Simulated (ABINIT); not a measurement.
**SiC (F-43m): G0W0 with ABINIT, start to end**

How does a plane-wave GW calculation on SiC (F-43m) run from the first input to the gap?

Program: ABINIT 10.8.3. Level of theory: PBE and many-body steps on it, plane waves. Results are calculated unless marked as measured.

**Experimental background.**

- Gap 2.4 eV: Tauc optical (indirect) gap of annealed polycrystalline 3C-SiC; UV-VIS spectroscopic ellipsometry, Tauc analysis; film (CVD ultrathin polycrystalline film, annealed, about 5 nm grains) (“On-Demand CMOS-Compatible Fabrication of Ultrathin Self-Aligned SiC Nanowire Arrays”, 2018, pmc:6267454).

- Gap 2.39 eV: band gap at cryogenic temperature; bulk crystal (literature value) (quoted in “Silicon carbide diodes for neutron detection”, 2020, arxiv:2009.14696).

## Step 1: Set-up

Symmetry: F-43m, No. 216, cubic system. Conventional cell: a = 4.358 Å, b = 4.358 Å, c = 4.358 Å, α = 90.00°, β = 90.00°, γ = 90.00°. Nearest to Si lie 4 C at 1.89 Å. C has 4 Si at 1.89 Å nearest. Farther neighbours are not listed.

Coordinates:

```cif
data_structure
_symmetry_space_group_name_H-M 'P 1'
_symmetry_Int_Tables_number 1
_cell_length_a 3.0816
_cell_length_b 3.0816
_cell_length_c 3.0816
_cell_angle_alpha 60.000
_cell_angle_beta 60.000
_cell_angle_gamma 60.000
_cell_volume 20.69
loop_
_atom_site_label
_atom_site_type_symbol
_atom_site_fract_x
_atom_site_fract_y
_atom_site_fract_z
_atom_site_occupancy
Si1 Si 0.00000 0.00000 0.00000 1
C2 C 0.25000 0.25000 0.25000 1
```

The cell and positions come from the Crystallography Open Database and are kept as given unless a step says otherwise.

## Step 2: Ground state

This step: ABINIT 10.8.3; DFT, PBE, plane waves, norm-conserving pseudopotentials.

The ground-state density comes first.

Contents of run.abi:

```
acell 3*1.0 Angstrom
rprim 
  -0.000000000000 2.179000000000 2.179000000000
  2.179000000000 0.000000000000 2.179000000000
  2.179000000000 2.179000000000 -0.000000000000
ntypat 2
znucl 14 6
natom 2
typat 1 2
xred 
  0.000000000000 0.000000000000 0.000000000000
  0.250000000000 0.250000000000 0.250000000000
pp_dirpath "pseudos"
pseudos "Si.upf, C.upf"
ecut 37
ngkpt 8 8 8
nshiftk 1
shiftk 0 0 0
kptopt 1
chksymbreak 0
nband 9
occopt 1
tolvrs 1e-10
nstep 60
prtwf 0
optforces 0
optstress 0
indata_prefix "in"
outdata_prefix "out"
tmpdata_prefix "tmp"
```

Started as:

```bash
$ OMP_NUM_THREADS=1 mpirun -n 8 abinit run.abi > log
```

Numbers of over 12 decimals in the logs are rounded to 6 here.

Output:

```text
.Version 10.8.3 of ABINIT. v10.8.2 released Aug 2026.

 Symmetries : space group F-4 3 m (#216); Bravais cF (face-center cubic)
================================================================================
 Values of the parameters that define the memory need of the present run
     intxc =       0    ionmov =       0      iscf =       7    lmnmax =       6
     lnmax =       6     mgfft =      32  mpssoang =       3    mqgrid =    3001
     natom =       2  nloc_mem =       1    nspden =       1   nspinor =       1
    nsppol =       1      nsym =      24    n1xccc =    2501    ntypat =       2
    occopt =       1   xclevel =       2
-    mband =           9        mffmem =           1         mkmem =           4
       mpw =        1514          nfft =       32768          nkpt =          29
================================================================================
  Rough estimation (10% accuracy) of disk space for files :
================================================================================

--------------------------------------------------------------------------------
------------- Echo of variables that govern the present computation ------------
--------------------------------------------------------------------------------
 -outvars: echo values of preprocessed input variables --------
            acell      1.8897261259E+00  1.8897261259E+00  1.8897261259E+00 Bohr

      chksymbreak           0
             ecut      3.70000000E+01 Hartree
-          fftalg         312

              ixc     -101130
              kpt      0.00000000E+00  0.00000000E+00  0.00000000E+00
                       1.25000000E-01  0.00000000E+00  0.00000000E+00
                       2.50000000E-01  0.00000000E+00  0.00000000E+00
                       3.75000000E-01  0.00000000E+00  0.00000000E+00
                       5.00000000E-01  0.00000000E+00  0.00000000E+00
                       1.25000000E-01  1.25000000E-01  0.00000000E+00
                       2.50000000E-01  1.25000000E-01  0.00000000E+00
                       3.75000000E-01  1.25000000E-01  0.00000000E+00
                       5.00000000E-01  1.25000000E-01  0.00000000E+00
   [... 18 further rows ...]
                      -3.75000000E-01  5.00000000E-01  1.25000000E-01
                      -2.50000000E-01  5.00000000E-01  2.50000000E-01
         kptrlatt        8    0    0      0    8    0      0    0    8
          kptrlen      4.65866071E+01
P           mkmem           4
            natom           2
            nband           9
            ngfft          32      32      32
             nkpt          29
            nstep          60
             nsym          24
           ntypat           2
              occ      2.000000  2.000000  2.000000  2.000000  0.000000  0.000000
[...]
optforces           0
        optstress           0
            prtwf           0
            rprim     -0.0000000000E+00  2.1790000000E+00  2.1790000000E+00
[...]
spgroup         216

           tolvrs      1.00000000E-10

             xred      0.0000000000E+00  0.0000000000E+00  0.0000000000E+00
[...]
znucl       14.00000    6.00000

================================================================================

 chkinp: Checking input parameters for consistency.

================================================================================
== DATASET  1 ==================================================================
-   mpi_nproc: 8, omp_nthreads: 1 (-1 if OMP is not activated)

--- !DatasetInfo
iteration_state: {dtset: 1, }
dimensions: {natom: 2, nkpt: 29, mband: 9, nsppol: 1, nspinor: 1, nspden: 1, mpw: 1514, }
cutoff_energies: {ecut:  37.0, pawecutdg:  -1.0, }
electrons: {nelect:   8.00000000E+00, charge:   0.00000000E+00, occopt:   1.00000000E+00, tsmear:   1.00000000E-02, }

 Real(R)+Recip(G) space primitive vectors, cartesian coordinates (Bohr,Bohr^-1):
 R(1)=  0.0000000  4.1177132  4.1177132  G(1)= -0.1214266  0.1214266  0.1214266
 R(2)=  4.1177132  0.0000000  4.1177132  G(2)=  0.1214266 -0.1214266  0.1214266
 R(3)=  4.1177132  4.1177132  0.0000000  G(3)=  0.1214266  0.1214266 -0.1214266
 Unit cell volume ucvol=  1.3963629E+02 bohr^3
 Angles (23,13,12)=  6.00000000E+01  6.00000000E+01  6.00000000E+01 degrees

 getcut: wavevector=  0.0000  0.0000  0.0000  ngfft=  32  32  32
         ecut(hartree)=     37.000   => boxcut(ratio)=   2.00684

--- Pseudopotential description ------------------------------------------------
- Si Generated using ONCVPSP code by D. R. Hamann
- 14.00000   4.00000  171031                  znucl, zion, pspdat
12 -101130 2 -1 1510                          pspcod,pspxc,lmax,lloc,mmax
     nproj     2     2     2
  pspatm : epsatm=    9.34321561
         --- l  ekb(1:nproj) -->
[...]
pspatm: atomic psp has been read  and splines computed

- C Generated using ONCVPSP code by D. R. Hamann
-  6.00000   4.00000  171031                  znucl, zion, pspdat
12 -101130 1 -1 1248                          pspcod,pspxc,lmax,lloc,mmax
     nproj     2     2     0
  pspatm : epsatm=    4.31346680
         --- l  ekb(1:nproj) -->
[...]
1   -4.199961   -0.877517
 pspatm: atomic psp has been read  and splines computed

   1.09253459E+02                                ecore*ucvol(ha*bohr**3)
--------------------------------------------------------------------------------

_setup2: Arith. and geom. avg. npw (full set) are    1500.803    1500.779

================================================================================

--- !BeginCycle
iteration_state: {dtset: 1, }
solver: {iscf: 7, nstep: 60, nline: 4, wfoptalg: 0, }
tolerances: {tolvrs: 1.00E-10, }

     iter   Etot(hartree)      deltaE(h)  residm     vres2
 ETOT  1  -10.168909568532    -1.017E+01 1.492E-01 3.560E+02
 ETOT  2  -10.231491617092    -6.258E-02 4.611E-03 1.493E+02
 ETOT  3  -10.269767516249    -3.828E-02 1.428E-01 1.358E-01
 ETOT  4  -10.269786963279    -1.945E-05 4.462E-02 3.686E-03
 ETOT  5  -10.269787210627    -2.473E-07 7.191E-05 1.612E-04
 ETOT  6  -10.269787226936    -1.631E-08 1.202E-03 9.974E-07
 ETOT  7  -10.269787227057    -1.216E-10 5.882E-03 9.720E-09
 ETOT  8  -10.269787227058    -9.894E-13 2.099E-03 2.203E-10
 ETOT  9  -10.269787227058    -3.020E-14 3.861E-03 3.480E-12

 At SCF step    9       vres2   =  3.48E-12 < tolvrs=  1.00E-10 =>converged.

--- !ResultsGS
iteration_state: {dtset: 1, }
comment   : Summary of ground state results
lattice_vectors:
- [ -0.0000000,   4.1177132,   4.1177132, ]
- [  4.1177132,   0.0000000,   4.1177132, ]
- [  4.1177132,   4.1177132,  -0.0000000, ]
lattice_lengths: [   5.82333,    5.82333,    5.82333, ]
lattice_angles: [ 60.000,  60.000,  60.000, ] # degrees, (23, 13, 12)
lattice_volume:   1.3963629E+02
convergence: {deltae: -3.020E-14, res2:  3.480E-12, residm:  3.861E-03, diffor:  0.000E+00, }
etotal    :  -1.02697872E+01
entropy   :   0.00000000E+00
fermie    :   2.51183540E-01
cartesian_stress_tensor: null
pressure_GPa: null
xred      :
- [  0.0000E+00,   0.0000E+00,   0.0000E+00, Si]
- [  2.5000E-01,   2.5000E-01,   2.5000E-01,  C]
cartesian_forces: null
force_length_stats: {min: null, max: null, mean: null, }

 Integrated electronic density in atomic spheres:
 ------------------------------------------------
 Atom  Sphere_radius  Integrated_density
    1        2.00000          1.92719290
    2        2.00000          4.23371404
================================================================================

 ----iterations are completed or convergence reached----

 Mean square residual over all n,k,spin=   14.795E-06; max=  38.608E-04
 reduced coordinates (array xred) for    2 atoms
       0.000000000000      0.000000000000      0.000000000000
       0.250000000000      0.250000000000      0.250000000000
 rms dE/dt=  0.0000E+00; max dE/dt=  0.0000E+00; dE/dt below (all hartree)
    1       0.000000000000      0.000000000000      0.000000000000
    2       0.000000000000      0.000000000000      0.000000000000

 cartesian coordinates (angstrom) at end:
    1      0.000000     0.000000     0.000000
    2      1.089500     1.089500     1.089500
 length scales=  1.889726125908  1.889726125908  1.889726125908 bohr
              =  1.000000000000  1.000000000000  1.000000000000 angstroms
 prteigrs : about to open file out_EIG
 Fermi (or HOMO) energy (hartree) =   0.25118   Average Vxc (hartree)=  -0.41495
 Eigenvalues (hartree) for nkpt=  29  k points:
 kpt#   1, nband=  9, wtk=  0.00195, kpt=  0.0000  0.0000  0.0000 (reduced coord)
  -0.31511    0.25118    0.25118    0.25118    0.47989    0.51987    0.51987    0.51987
   0.78510
 prteigrs : prtvol=0 or 1, do not print more k-points.

--- !EnergyTerms
iteration_state     : {dtset: 1, }
comment             : Components of total free energy in Hartree
kinetic             :  5.89032805913899E+00
hartree             :  1.16700143504614E+00
xc                  : -3.77898474893223E+00
Ewald energy        : -1.04656108775139E+01
psp_core            :  7.82414532507906E-01
local_psp           : -4.12559242220299E+00
non_local_psp       :  2.60656794897950E-01
total_energy        : -1.02697872270581E+01
total_energy_eV     : -2.79455146899521E+02
band_energy         :  2.75566795094551E-01

== END DATASET(S) ==============================================================
================================================================================

 -outvars: echo values of variables after computation  --------
           etotal     -1.0269787227E+01
            nband           9
             nkpt          29
          spgroup         216
 [... the other variables as echoed above ...]

 Calculation completed.
```

Elapsed: 7 s, on 8 MPI ranks of AMD EPYC 7R43, shared host; peak memory 0.55 GiB; 53 s of CPU time.

This step gave:

* total energy: -279.4551 eV
* gap: 1.361 eV
* k of the valence top: 0, 0, 0
* k of the conduction bottom: 0.5, 0.5, 0
* least direct gap: 4.553 eV

The gap is indirect, with the least direct gap 3.19 eV higher.

[end of part 1 of 3]

[Paths, hosts, dates, memory and timing lines, banners, echoed tables and standing remarks are left out of the program output.]

[Logs are printed without paths, hosts, clocks, repeated set-up lines and the standing remarks that a program may print on its own settings, such as how far it seeks lower states.]

[Runs of the session that timed out or met a known fault of the program may be left out.]

[Hosts, paths, dates, database ids (printed as entryN), source tags and the programs' standing remarks are cut or masked in the printed files.]

[G0W0 gaps are taken among the corrected bands and points alone; a level outside them can change the order at an edge.]

[Where the unnamed code stands beside ABINIT at settings called matched, ABINIT's density can come from a denser mesh and the files from another edition; pairs whose starting gaps differed by over 0.03 eV were left out, so agreement reads better than it is.]
